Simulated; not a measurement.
**Preparing Ga2O3 (R-3c) as a host crystal**

Aim: the runs on the perfect crystal Ga2O3 (R-3c) that a defect calculation needs first.

Calculated with an electronic-structure code; plane-wave PAW DFT, PBEsol; relaxation of the host's cell and atoms; PAW set soft_1, in the first sound run; inputs show where later runs differ.

This is a report of a sequence of runs, with most program output left out.

**1. The starting structure**

Symmetry: R-3c, No. 167, trigonal system. The conventional cell has a = 4.997 Å, b = 4.997 Å, c = 13.451 Å, α = 90.00°, β = 90.00°, γ = 120.00°. Nearest to Ga lie 6 O at 1.93 to 2.08 Å. Nearest to O lie 4 Ga at 1.93 to 2.08 Å. Farther neighbours and most contacts between anions are not listed.

**2. Host cell relaxation**

Cell and atoms are relaxed together, until forces and stress fall under their thresholds.

Input file cell/input.yaml:

```yaml
crystal:
  lattice:
    - [2.4986992, 1.4426247, 4.4835498]
    - [-2.4986992, 1.4426247, 4.4835498]
    - [0.0, -2.8852493, 4.4835498]
  atoms:
    - { symbol: Ga, position: [0.85558558, 0.85558558, 0.85558558] }
    - { symbol: Ga, position: [0.64441442, 0.64441442, 0.64441442] }
    - { symbol: Ga, position: [0.14441442, 0.14441442, 0.14441442] }
    - { symbol: Ga, position: [0.35558558, 0.35558558, 0.35558558] }
    - { symbol: O, position: [0.75, 0.44683282, 0.05316718] }
    - { symbol: O, position: [0.44683282, 0.05316718, 0.75] }
    - { symbol: O, position: [0.05316718, 0.75, 0.44683282] }
    - { symbol: O, position: [0.25, 0.55316718, 0.94683282] }
    - { symbol: O, position: [0.94683282, 0.25, 0.55316718] }
    - { symbol: O, position: [0.55316718, 0.94683282, 0.25] }
basis:
  ecutwfc: 420
  xc_grid: 2
hamiltonian:
  xc: pbesol
  pseudopotentials: { kind: paw, paw: { folder: soft_1 }, xc_functional: pbe }
kpoints:
  mp_grid: { grid: [7, 7, 7] }
scf:
  occupations: { method: fixed }
  max_iter: 100
relax:
  f_tol: 0.005
  max_steps: 60
  cell: {}
output:
  forces: true
  stress: true
checkpoint:
  write: "../cell.run"
  compress: false
  write_wavefunctions: false
  write_every: 100000
```

Started as:

```
> dft run input.yaml --threads 4 --pin off --max-ram 15073MiB --backend cpu --events-out ev --progress --plain --runs-dir out
```

Elapsed: 11 s, on 4 threads of Arm Neoverse V1, shared host; peak memory 0.55 GiB.

Little changed from the start: no atom moved by 0.005 Å and no cell edge by 0.1 %.

This step gave:

```yaml
pressure: -5.11e-4 GPa
```

**3. Dielectric tensors of the host**

The response to a uniform electric field gives the electronic dielectric tensor.

This step: plane-wave PAW DFPT, PBEsol; dielectric tensors, Born charges and zone-centre modes of the host; PAW set soft_1.

Input file eps/input.yaml:

```yaml
crystal:
  lattice:
    - [2.500516336, 1.4436737964, 4.4829135218]
    - [-2.500516336, 1.4436737964, 4.4829135218]
    - [0.0, -2.8873475428, 4.4829135379]
  atoms:
    - { symbol: Ga, position: [0.8557246713, 0.8557246713, 0.8557246713] }
    - { symbol: Ga, position: [0.6442753287, 0.6442753287, 0.6442753287] }
    - { symbol: Ga, position: [0.1442753287, 0.1442753287, 0.1442753287] }
    - { symbol: Ga, position: [0.3557246713, 0.3557246713, 0.3557246713] }
    - { symbol: O, position: [0.75, 0.4472156, 0.0527844] }
    - { symbol: O, position: [0.4472156, 0.0527844, 0.75] }
    - { symbol: O, position: [0.0527844, 0.75, 0.4472156] }
    - { symbol: O, position: [0.25, 0.5527844, 0.9472156] }
    - { symbol: O, position: [0.9472156, 0.25, 0.5527844] }
    - { symbol: O, position: [0.5527844, 0.9472156, 0.25] }
basis:
  ecutwfc: 420
hamiltonian:
  xc: pbesol
  pseudopotentials: { kind: paw, paw: { folder: soft_1 }, xc_functional: pbe }
kpoints:
  mp_grid: { grid: [6, 6, 6] }
scf:
  occupations: { method: fixed }
  max_iter: 100
phonons:
  method: dfpt
  dielectric: true
  rigid_motions: translations
```

It took 3.3 min on 4 threads; peak memory 2.6 GiB; 13 min of CPU time.

Electronic dielectric tensor:

```
4.48 0.00 0.00
0.00 4.48 0.00
0.00 0.00 4.34
```

Static dielectric tensor:

```
13.08  0.00  0.00
 0.00 13.08  0.00
 0.00  0.00 18.82
```

The principal values of the electronic dielectric tensor are 4.34, 4.48 and 4.48. The principal values of the static dielectric tensor are 13.08, 13.08 and 18.82.

**4. Defect free supercell relaxed from its symmetric sites**

This cell, the one that will hold the defects, is built from the relaxed host. Its coarser k-points can move the atoms a little, so it is relaxed from the symmetric sites, as the reference for the test of stability.

This step: plane-wave PAW DFT, PBEsol; relaxation of the defect-free supercell from its symmetric sites; PAW set soft_1.

System of this step: Ga2O3 (R-3c). The cell holds 80 atoms: 32 Ga and 48 O. Its edges and angles: a = 10.665 Å, b = 10.665 Å, c = 10.665 Å, α = 55.9°, β = 55.9°, γ = 55.9°.

Input file pristine.symmetric/input.yaml:

```yaml
crystal:
  lattice:
    - [5.0010326721, 2.8873475928, 8.9658270437]
    - [-5.0010326721, 2.8873475928, 8.9658270437]
    - [0.0, -5.7746950856, 8.9658270759]
  atoms:
    - { symbol: Ga, position: [0.4278623356, 0.4278623356, 0.4278623356] }
    - { symbol: Ga, position: [0.3221376644, 0.3221376644, 0.3221376644] }
    - { symbol: Ga, position: [0.0721376644, 0.0721376644, 0.0721376644] }
    - { symbol: Ga, position: [0.1778623356, 0.1778623356, 0.1778623356] }
    - { symbol: O, position: [0.375, 0.2236078, 0.0263922] }
    - { symbol: O, position: [0.2236078, 0.0263922, 0.375] }
    - { symbol: O, position: [0.0263922, 0.375, 0.2236078] }
    - { symbol: O, position: [0.125, 0.2763922, 0.4736078] }
[... 68 atom lines left out ...]
    - { symbol: O, position: [0.5263922, 0.875, 0.7236078] }
    - { symbol: O, position: [0.625, 0.7763922, 0.9736078] }
    - { symbol: O, position: [0.9736078, 0.625, 0.7763922] }
    - { symbol: O, position: [0.7763922, 0.9736078, 0.625] }
basis:
  ecutwfc: 420
  xc_grid: 2
hamiltonian:
  xc: pbesol
  pseudopotentials: { kind: paw, paw: { folder: soft_1 }, xc_functional: pbe }
kpoints:
  mp_grid: { grid: [1, 1, 1], shift: [0.25, 0.25, 0.25] }
scf:
  occupations: { method: fermi_dirac, width: 0.01 }
  max_iter: 80
output:
  forces: true
relax:
  f_tol: 0.01
  max_steps: 60
  escape_saddle: false
checkpoint:
  write: "../pristine.symmetric.run"
  compress: false
  write_wavefunctions: false
  write_every: 100000
```

Run time: 22 s. Hardware: 4 threads; peak memory 1.9 GiB; 75 s of CPU time.

Hardly anything moved in the relaxation; the energy changed by under 0.2 meV an atom.

**5. Defect free supercell relaxed from displaced atoms**

This step: plane-wave PAW DFT, PBEsol; relaxation of the defect-free supercell from random displacements, a test of the host's stability; PAW set soft_1.

pristine.rattled/input.yaml, as its differences from pristine.symmetric/input.yaml of step 4:

```diff
@@ -101,6 +101,6 @@
   f_tol: 0.01
-  max_steps: 60
-  escape_saddle: false
+  max_steps: 120
+  random_displacement: { amplitude: 0.08, seed: 8223 }
 checkpoint:
-  write: "../pristine.symmetric.run"
+  write: "../pristine.rattled.run"
   compress: false
```

Run time: 89 s. Hardware: 4 threads; peak memory 1.9 GiB.

Step by step:

```
step  energy less that of the first step (eV)  largest force component (eV/Å)
   1                                   0.0000                          2.8137
   2                                  -2.8197                          1.2812
   3                                  -4.1525                          0.0339
   4                                  -4.1526                          0.0334
   5                                  -4.1536                          0.0010
```

The relaxation ends 52 meV an atom lower than the displaced start, with a largest force component of 9.8e-4 eV/Å.

**6. Results**

- primitive cell vectors, lengths: 5.332, 5.332, 5.332 Å
- electronic dielectric constant: principal values (4.34, 4.48, 4.48)
- static dielectric constant: principal values (13.08, 13.08, 18.82)
- gap on the k-mesh of the response run (PBEsol): 2.70 eV
- supercell relaxed in its symmetry less the displaced and relaxed one: 0.000 eV

What this shows: Step 5: The energy fell by 4.154 eV from the randomly displaced start; the atoms end within 0.005 Å of the sites as typed, once the mean shift is taken out. The displaced cell ends within 0.01 eV of the symmetric one relaxed in its symmetry, so no lower structure shows in this supercell. The k-mesh can miss the band edges, so this gap is an upper bound at this level. All at zero temperature.

[Logs are printed without paths, hosts, clocks, repeated set-up lines and the standing remarks that a program may print on its own settings, such as how far it seeks lower states.]

[Hosts, paths, dates, database ids (printed as entryN), source tags and the programs' standing remarks are cut or masked in the printed files.]

[Runs of the host that timed out are not shown.]

[For some hosts the program warned that the k-mesh of the response run may be too coarse for force constants and the static dielectric constant; such warnings are not always shown.]
